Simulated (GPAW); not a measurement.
Planning a run of GPAW 26.7.0 on KF (Carobbiite). The input:

```python
import json
import numpy as np
from gpaw.mpi import world
from gpaw import GPAW

calc = GPAW('gs.gpw').fixed_density(kpts={'size': (8, 8, 8), 'gamma': True},
    nbands=58,
    convergence={'bands': 50},
    txt='nscf.txt')
calc.write('full.gpw', mode='all')
res = {}
kpts = calc.get_ibz_k_points()
res['kpts'] = kpts
res['eigenvalues'] = [calc.get_eigenvalues(kpt=k) for k in range(len(kpts))]
res['n_electrons'] = calc.get_number_of_electrons()

if world.rank == 0:
    with open('result.json', 'w') as f:
        json.dump(res, f, default=lambda x: x.tolist())
```

```sh
mpirun -n 4 gpaw python run.py
```

The stored states that it reads are on a 8×8×8 mesh. Symmetry: Fm-3m, No. 225, cubic system. The conventional cell has a = 5.344 Å, b = 5.344 Å, c = 5.344 Å, α = 90.00°, β = 90.00°, γ = 90.00°. Nearest to K lie 6 F at 2.67 Å. Nearest to F lie 6 K at 2.67 Å. Farther neighbours and most contacts between anions are not listed.

Q: Estimate wall time and host memory on 4 MPI ranks of Arm Neoverse V1, shared host.

It took 17 s; on shared hardware allow 8.7 s to 35 s. Peak host memory was 0.69 GiB.

[Paths, hosts, dates, memory and timing lines, banners, echoed tables and standing remarks are left out of the program output.]

[Logs are printed without paths, hosts, clocks, repeated set-up lines and the standing remarks that a program may print on its own settings, such as how far it seeks lower states.]

[Runs of the session that timed out or met a known fault of the program may be left out.]

[Hosts, paths, dates, database ids (printed as entryN), source tags and the programs' standing remarks are cut or masked in the printed files.]
